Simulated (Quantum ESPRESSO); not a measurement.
# The (001) face of hcp Ru (6-atom slab): surface electronic structure, part 2 of 4

How far below the vacuum do the levels of the (001) face of hcp Ru (6-atom slab) lie, and where along the normal do they sit?

What experiments report for this system:
- Relaxation, contraction of outermost layer spacing, clean surface (positive means contraction): 2 % (LEED; clean surface, earlier work; literature value quoted for comparison; positive number means contraction). Quoted in “The Adsorption of Atomic Nitrogen on Ru(0001): Geometry and Energetics”, 1996, arxiv:cond-mat/9612024.
- Core-level shift, Ru 3d5/2 second-layer atom S2 relative to bulk, clean surface: 133 meV (high-resolution XPS; clean single-crystal surface). “O- and H- induced surface core level shifts on Ru(0001): Prevalence of the additivity rule”, 2008, arxiv:0810.2977.
- Band energy, upward dispersing band B around Gamma relative to Fermi level: -6 eV (ARPES, 40 eV photons; clean single-crystal surface; 300 K; Rounded band position; surface has residual carbon contamination). “Electronic band structure of ultimately thin silicon oxide on Ru(0001)”, 2019, arxiv:1902.04514.

Quantum ESPRESSO 7.5; DFT, PBEsol, plane waves, ultrasoft GBRV pseudopotentials, scalar-relativistic.

So far: The structure; Relaxation.

## 3. Self-consistent run

The self-consistent run comes first.

The input, scf.in:

```
&control
  calculation = 'scf'
  prefix = 'pes'
  outdir = './tmp'
  pseudo_dir = './pp'
  tprnfor = .true.
/
&system
  ibrav = 0
  nat = 6
  ntyp = 1
  ecutwfc = 40.0
  ecutrho = 200.0
  occupations = 'smearing'
  nbnd = 56
  smearing = 'fd'
  degauss = 0.00367
/
&electrons
  conv_thr = 3.6e-08
  mixing_beta = 0.3
  electron_maxstep = 120
  mixing_mode = 'local-TF'
/
ATOMIC_SPECIES
Ru 101.0700 ru_pbesol_v1.2.uspp.F.UPF
CELL_PARAMETERS angstrom
 2.706000040 0.000000000 0.000000000
 1.353000020 2.343463690 0.000000000
 0.000000000 0.000000000 24.702230120
ATOMIC_POSITIONS crystal
Ru 0.000000000 0.000000000 0.711227360
Ru 0.666666670 0.666666670 0.628924810
Ru 0.000000000 0.000000000 0.543324960
Ru 0.666666670 0.666666670 0.456675040
Ru 0.000000000 0.000000000 0.371075190
Ru 0.666666670 0.666666670 0.288772640
K_POINTS automatic
18 18 1 0 0 0
```

Started as:

```console
$ OMP_NUM_THREADS=1 mpirun -n 4 pw.x -nk 4 -in scf.in > scf.out
```

The program printed:

```text
[banner, memory and clock lines left out]
Program PWSCF v.7.5 starts

          URL

     Message from routine setup:
     using ibrav=0 with symmetry is DISCOURAGED, use correct ibrav instead

     G-vector sticks info

     bravais-lattice index     =            0
     lattice parameter (alat)  =       5.1136  a.u.
     unit-cell volume          =    1057.1066 (a.u.)^3
     number of atoms/cell      =            6
     number of atomic types    =            1
     number of electrons       =        96.00
     number of Kohn-Sham states=           56
     kinetic-energy cutoff     =      40.0000  Ry
     charge density cutoff     =     200.0000  Ry
     scf convergence threshold =      3.6E-08
     mixing beta               =       0.3000
     number of iterations used =            8  local-TF  mixing
     Exchange-correlation= SLA  PW   PSX  PSC
                           (   1   4  10   8   0   0   0)

     celldm(1)=   5.113599  celldm(2)=   0.000000  celldm(3)=   0.000000
     celldm(4)=   0.000000  celldm(5)=   0.000000  celldm(6)=   0.000000

     crystal axes: (cart. coord. in units of alat)
               a(1) = (   1.000000   0.000000   0.000000 )
               a(2) = (   0.500000   0.866025   0.000000 )
               a(3) = (   0.000000   0.000000   9.128688 )

     reciprocal axes: (cart. coord. in units 2 pi/alat)
               b(1) = (  1.000000 -0.577351  0.000000 )
               b(2) = (  0.000000  1.154701  0.000000 )
               b(3) = (  0.000000  0.000000  0.109545 )

     PseudoPot. # 1 for Ru read from file:
     ./pp/ru_pbesol_v1.2.uspp.F.UPF
     Pseudo is Ultrasoft + core correction, Zval = 16.0
     Generated by new atomic code, or converted to UPF format
     Using radial grid of  967 points,  6 beta functions with:
                l(1) =   0
                l(2) =   0
                l(3) =   1
                l(4) =   1
                l(5) =   2
                l(6) =   2
     Q(r) pseudized with  8 coefficients,  rinner =    1.300   1.300   1.300
                                                       1.300   1.300

     atomic species   valence    mass     pseudopotential
     Ru               16.00   101.07000     Ru( 1.00)

     12 Sym. Ops., with inversion, found ( 6 have fractional translation)

   Cartesian axes

     site n.     atom                  positions (alat units)
         1        Ru     tau(   1) = (   0.0000000   0.0000000   6.4925727  )
         2        Ru     tau(   2) = (   1.0000000   0.5773500   5.7412584  )
         3        Ru     tau(   3) = (   0.0000000   0.0000000   4.9598440  )
         4        Ru     tau(   4) = (   1.0000000   0.5773500   4.1688440  )
         5        Ru     tau(   5) = (   0.0000000   0.0000000   3.3874296  )
         6        Ru     tau(   6) = (   1.0000000   0.5773500   2.6361153  )

     number of k points=    37  Fermi-Dirac smearing, width (Ry)=  0.0037
                       cart. coord. in units 2pi/alat
        k(    1) = (   0.0000000   0.0000000   0.0000000), wk =   0.0061728
        k(    2) = (   0.0000000   0.0641501   0.0000000), wk =   0.0370370
        k(    3) = (   0.0000000   0.1283001   0.0000000), wk =   0.0370370
        k(    4) = (   0.0000000   0.1924502   0.0000000), wk =   0.0370370
        k(    5) = (   0.0000000   0.2566002   0.0000000), wk =   0.0370370
        k(    6) = (   0.0000000   0.3207503   0.0000000), wk =   0.0370370
        k(    7) = (   0.0000000   0.3849004   0.0000000), wk =   0.0370370
        k(    8) = (   0.0000000   0.4490504   0.0000000), wk =   0.0370370
        k(    9) = (   0.0000000   0.5132005   0.0000000), wk =   0.0370370
        k(   10) = (   0.0000000  -0.5773505   0.0000000), wk =   0.0185185
        k(   11) = (   0.0555556   0.0962251   0.0000000), wk =   0.0370370
        k(   12) = (   0.0555556   0.1603751   0.0000000), wk =   0.0740741
        k(   13) = (   0.0555556   0.2245252   0.0000000), wk =   0.0740741
        k(   14) = (   0.0555556   0.2886753   0.0000000), wk =   0.0740741
        k(   15) = (   0.0555556   0.3528253   0.0000000), wk =   0.0740741
        k(   16) = (   0.0555556   0.4169754   0.0000000), wk =   0.0740741
[...]
k(   30) = (   0.1666667  -0.6094256   0.0000000), wk =   0.0740741
        k(   31) = (   0.2222222   0.3849004   0.0000000), wk =   0.0370370
        k(   32) = (   0.2222222  -0.7056507   0.0000000), wk =   0.0740741
        k(   33) = (   0.2222222  -0.6415006   0.0000000), wk =   0.0740741
        k(   34) = (   0.2222222  -0.5773505   0.0000000), wk =   0.0370370
        k(   35) = (   0.2777778  -0.6735756   0.0000000), wk =   0.0370370
        k(   36) = (   0.2777778  -0.6094256   0.0000000), wk =   0.0740741
        k(   37) = (   0.3333333  -0.5773505   0.0000000), wk =   0.0123457

     Dense  grid:    50623 G-vectors     FFT dimensions: (  24,  24, 216)

     Smooth grid:    36157 G-vectors     FFT dimensions: (  24,  24, 192)

     Initial potential from superposition of free atoms

     starting charge      89.9999, renormalised to      96.0000

     negative rho (up, down):  4.687E-01 0.000E+00
     Starting wfcs are   78 randomized atomic wfcs

     per-process dynamical memory:    76.5 Mb

     Self-consistent Calculation

     iteration #  1     ecut=    40.00 Ry     beta= 0.30
     Davidson diagonalization with overlap
     ethr =  1.00E-02,  avg # of iterations =  2.2

     negative rho (up, down):  4.636E-01 0.000E+00

     total energy              =   -1166.63173690 Ry
     estimated scf accuracy    <       9.89460338 Ry

     iteration #  2     ecut=    40.00 Ry     beta= 0.30
     Davidson diagonalization with overlap
     ethr =  1.00E-02,  avg # of iterations =  1.0

     negative rho (up, down):  4.721E-01 0.000E+00

     total energy              =   -1164.13457391 Ry
     estimated scf accuracy    <       5.13678260 Ry

     iteration #  3     ecut=    40.00 Ry     beta= 0.30
     Davidson diagonalization with overlap
     ethr =  5.35E-03,  avg # of iterations =  2.2

     negative rho (up, down):  4.904E-01 0.000E+00

     total energy              =   -1165.25490717 Ry
     estimated scf accuracy    <       0.26720844 Ry

     iteration #  4     ecut=    40.00 Ry     beta= 0.30
     Davidson diagonalization with overlap
     ethr =  2.78E-04,  avg # of iterations =  3.2

     negative rho (up, down):  4.933E-01 0.000E+00

     total energy              =   -1165.30031660 Ry
     estimated scf accuracy    <       0.17314455 Ry

     iteration #  5     ecut=    40.00 Ry     beta= 0.30
     Davidson diagonalization with overlap
[...]
estimated scf accuracy    <       0.00009248 Ry

     iteration # 15     ecut=    40.00 Ry     beta= 0.30
     Davidson diagonalization with overlap
     ethr =  9.63E-08,  avg # of iterations =  1.4

     negative rho (up, down):  4.560E-01 0.000E+00

     total energy              =   -1165.30654800 Ry
     estimated scf accuracy    <       0.00000480 Ry

     iteration # 16     ecut=    40.00 Ry     beta= 0.30
     Davidson diagonalization with overlap
     ethr =  5.00E-09,  avg # of iterations =  4.5

     negative rho (up, down):  4.567E-01 0.000E+00

     total energy              =   -1165.30654571 Ry
     estimated scf accuracy    <       0.00001262 Ry

     iteration # 17     ecut=    40.00 Ry     beta= 0.30
     Davidson diagonalization with overlap
     ethr =  5.00E-09,  avg # of iterations =  3.2

     negative rho (up, down):  4.567E-01 0.000E+00

     total energy              =   -1165.30654709 Ry
     estimated scf accuracy    <       0.00000327 Ry

     iteration # 18     ecut=    40.00 Ry     beta= 0.30
     Davidson diagonalization with overlap
     ethr =  3.41E-09,  avg # of iterations =  1.2

     negative rho (up, down):  4.567E-01 0.000E+00

     total energy              =   -1165.30654684 Ry
     estimated scf accuracy    <       0.00000153 Ry

     iteration # 19     ecut=    40.00 Ry     beta= 0.30
     Davidson diagonalization with overlap
     ethr =  1.60E-09,  avg # of iterations =  1.8

     negative rho (up, down):  4.567E-01 0.000E+00

     End of self-consistent calculation

          k = 0.0000 0.0000 0.0000 (  4461 PWs)   bands (ev):

   -63.3732 -63.3690 -63.1401 -63.0415 -62.8612 -62.8611 -33.8102 -33.6997
   -33.2747 -32.9485 -32.9484 -32.9457 -32.9457 -32.8963 -32.7210 -32.7210
   -32.6863 -32.6380 -32.6380 -32.5976 -32.4438 -32.4438 -32.4438 -32.4437
     1.9555   2.6191   3.5042   3.5651   3.8729   4.0677   6.8336   6.8336
     6.9692   6.9692   7.0002   7.0002   7.1457   7.2567   7.3225   7.3225
     7.5545   7.7002   7.7002   7.8340   7.8340   7.8624   8.7090   8.7090
     9.0493   9.3222   9.3222  10.1449  10.1449  10.5271  10.7888  10.7888

          k = 0.0000 0.0642 0.0000 (  4493 PWs)   bands (ev):

   -63.3693 -63.3652 -63.1366 -63.0392 -62.8584 -62.8582 -33.8007 -33.6937
   -33.2788 -32.9936 -32.9642 -32.9549 -32.9519 -32.8807 -32.7350 -32.7271
   -32.7045 -32.6422 -32.6419 -32.6047 -32.4644 -32.4629 -32.4488 -32.4487
     2.0684   2.7273   3.6093   3.6548   3.9719   4.1786   6.7207   6.8038
     6.8429   6.9115   7.0178   7.0460   7.0745   7.1886   7.3490   7.3850
     7.4674   7.7388   7.7717   7.7906   7.9093   7.9303   8.6525   8.6764
     8.9118   9.2964   9.3176   9.9363  10.1212  10.1899  10.3072  10.7835

          k = 0.0000 0.1283 0.0000 (  4447 PWs)   bands (ev):

   -63.3582 -63.3545 -63.1264 -63.0327 -62.8502 -62.8501 -33.7731 -33.6767
   -33.2958 -33.0833 -33.0134 -32.9732 -32.9697 -32.8886 -32.7641 -32.7563
[...]
k = 0.0000 0.1925 0.0000 (  4463 PWs)   bands (ev):

[...]
k = 0.0000 0.2566 0.0000 (  4511 PWs)   bands (ev):

[...]
k = 0.0000 0.3208 0.0000 (  4541 PWs)   bands (ev):

[...]
k = 0.0000 0.3849 0.0000 (  4537 PWs)   bands (ev):

[...]
k = 0.0000 0.4491 0.0000 (  4547 PWs)   bands (ev):

[...]
k = 0.0000 0.5132 0.0000 (  4537 PWs)   bands (ev):

[...]
k = 0.0000-0.5774 0.0000 (  4522 PWs)   bands (ev):

[...]
k = 0.0556 0.0962 0.0000 (  4459 PWs)   bands (ev):

[...]
k = 0.0556 0.1604 0.0000 (  4461 PWs)   bands (ev):

[...]
k = 0.0556 0.2245 0.0000 (  4486 PWs)   bands (ev):

[...]
k = 0.0556 0.2887 0.0000 (  4504 PWs)   bands (ev):

[...]
k = 0.0556 0.3528 0.0000 (  4522 PWs)   bands (ev):

[...]
k = 0.0556 0.4170 0.0000 (  4527 PWs)   bands (ev):

[...]
k = 0.0556 0.4811 0.0000 (  4535 PWs)   bands (ev):

[...]
k = 0.0556-0.6094 0.0000 (  4534 PWs)   bands (ev):

[...]
k = 0.1111 0.1925 0.0000 (  4483 PWs)   bands (ev):

[...]
k = 0.1111 0.2566 0.0000 (  4498 PWs)   bands (ev):

[...]
k = 0.1111 0.3208 0.0000 (  4518 PWs)   bands (ev):

[...]
k = 0.1111 0.3849 0.0000 (  4533 PWs)   bands (ev):

[...]
k = 0.1111 0.4491 0.0000 (  4539 PWs)   bands (ev):

[...]
k = 0.1111-0.6415 0.0000 (  4537 PWs)   bands (ev):

[...]
k = 0.1111-0.5774 0.0000 (  4530 PWs)   bands (ev):

[...]
k = 0.1667 0.2887 0.0000 (  4515 PWs)   bands (ev):

[...]
k = 0.1667 0.3528 0.0000 (  4519 PWs)   bands (ev):

[...]
k = 0.1667 0.4170 0.0000 (  4525 PWs)   bands (ev):

[...]
k = 0.1667-0.6736 0.0000 (  4532 PWs)   bands (ev):

[...]
k = 0.1667-0.6094 0.0000 (  4525 PWs)   bands (ev):

[...]
k = 0.2222 0.3849 0.0000 (  4521 PWs)   bands (ev):

[...]
k = 0.2222-0.7057 0.0000 (  4525 PWs)   bands (ev):

[...]
k = 0.2222-0.6415 0.0000 (  4517 PWs)   bands (ev):

[...]
k = 0.2222-0.5774 0.0000 (  4529 PWs)   bands (ev):

[...]
k = 0.2778-0.6736 0.0000 (  4523 PWs)   bands (ev):

[...]
k = 0.2778-0.6094 0.0000 (  4510 PWs)   bands (ev):

[...]
10.5425  10.7988  11.0587  11.1070  11.2894  11.3152  15.9762  16.4955

          k = 0.3333-0.5774 0.0000 (  4491 PWs)   bands (ev):

   -63.2271 -63.2271 -62.9827 -62.9827 -62.7543 -62.7543 -33.6024 -33.6024
   -33.5251 -33.5133 -33.5133 -33.5081 -33.2594 -33.2138 -33.2138 -33.0946
   -32.9328 -32.9305 -32.9185 -32.9185 -32.8076 -32.8076 -32.7128 -32.7128
     4.2297   4.6376   5.0973   5.0973   5.2739   5.2739   5.4183   5.7650
     5.7650   5.8064   5.9719   6.9537   6.9537   7.1767   7.1767   7.6172
     7.6557   7.6715   7.6715   8.6582   8.7059   9.0666  10.0966  10.5610
    10.5610  10.9788  10.9789  11.0231  11.1012  11.1012  17.1711  17.1711

     the Fermi energy is     9.9066 ev

!    total energy              =   -1165.30654702 Ry
     estimated scf accuracy    <       0.00000001 Ry
     smearing contrib. (-TS)   =      -0.00380758 Ry
     internal energy E=F+TS    =   -1165.30273944 Ry

     The total energy is F=E-TS. E is the sum of the following terms:
     one-electron contribution =   -9934.16974812 Ry
     hartree contribution      =    4989.39299378 Ry
     xc contribution           =    -154.46728966 Ry
     ewald contribution        =    3933.94130455 Ry

     convergence has been achieved in  19 iterations

     negative rho (up, down):  4.567E-01 0.000E+00

     Forces acting on atoms (cartesian axes, Ry/au):

     atom    1 type  1   force =     0.00000000    0.00000000   -0.00174672
     atom    2 type  1   force =    -0.00000000    0.00000000    0.00229751
     atom    3 type  1   force =     0.00000000   -0.00000000    0.00071241
     atom    4 type  1   force =     0.00000000    0.00000000   -0.00071241
     atom    5 type  1   force =     0.00000000   -0.00000000   -0.00229751
     atom    6 type  1   force =     0.00000000    0.00000000    0.00174672

     Total force =     0.004204     Total SCF correction =     0.000546
     SCF correction compared to forces is large: reduce conv_thr to get better values

     XML data file, charge density, pseudopotentials, collected wavefunctions

                                        0.00s GPU  (     751 calls)
```

It took 81 s on 4 MPI ranks of Arm Neoverse V2, shared host; 5.4 min of CPU time.

This step gave:

```yaml
free_energy: -15854.8033 eV
fermi_energy: 9.907 eV
```

## 4. Planar potential and vacuum level

pp.x writes the bare plus Hartree potential and average.x takes its planar mean, whose flat part in the vacuum is the vacuum level.

The input, pp.in:

```
&inputpp
  prefix = 'pes'
  outdir = './tmp'
  filplot = 'v.dat'
  plot_num = 11
/
```

The input, average.in:

```
1
v.dat
1.0
400
3
3.779
```

Started as:

```console
$ OMP_NUM_THREADS=1 pp.x -in pp.in > pp.out
$ OMP_NUM_THREADS=1 average.x < average.in > average.out
```

The program printed:

```text
[banner, memory and clock lines left out]
Program POST-PROC v.7.5 starts

          URL

     ./tmp/pes.save/

     IMPORTANT: XC functional enforced from input :
     Exchange-correlation= PBESOL
                           (   1   4  10   8   0   0   0)
     Any further DFT definition will be discarded
     Please, verify this is what you really want

     G-vector sticks info

     negative rho (up, down):  4.567E-01 0.000E+00

     Calling punch_plot, plot_num =  11
     Writing data to file  v.dat
     Message from routine chdens:
     namelist plot not found or invalid, exiting
```

The job ended after 1.4 s (1 MPI rank).

Numbers from this step:

```
work function, upper face : 5.141 eV
work function, lower face : 5.141 eV
```

The planar mean, electrostatic potential oscillates, so the rows of the table below give means over windows of 2.1 Å about each position, cut where the curve ends. Its maxima inside the range that stand out by 2 % of the span (Å: eV): 8.2: -2.90, 10.3: -2.15, 12.4: -1.80, 14.5: -2.15, 16.6: -2.90. Its minima: 7.2: -48.4, 9.1: -48.9, 11.3: -48.7, 13.4: -48.7, 15.6: -48.9, 17.5: -48.4.

From the Fermi level. The planar mean, electrostatic potential by z; means over each step:

z (Å), planar mean, electrostatic potential (eV) and a bar from the least value:
```
     1.05        5.1 ##############################
     3.15        5.1 ##############################
     5.25        3.7 ############################
     7.35      -20.4 
     9.45      -20.6 
    11.55      -20.3 #
    13.65      -20.4 
    15.75      -20.8 
    17.85      -19.4 ##
    19.95        4.7 ##############################
    22.05        5.1 ##############################
    24.15        5.1 ##############################
```

[end of part 2 of 4]

[Logs are printed without paths, hosts, clocks, repeated set-up lines and the standing remarks that a program may print on its own settings, such as how far it seeks lower states.]

[Hosts, paths, dates, database ids (printed as entryN), source tags and the programs' standing remarks are cut or masked in the printed files.]

[Maps of the electrostatic potential energy from the unnamed code leave out the sawtooth potential of an applied field or a dipole correction, so their vacuum need not be flat; work functions include it.]
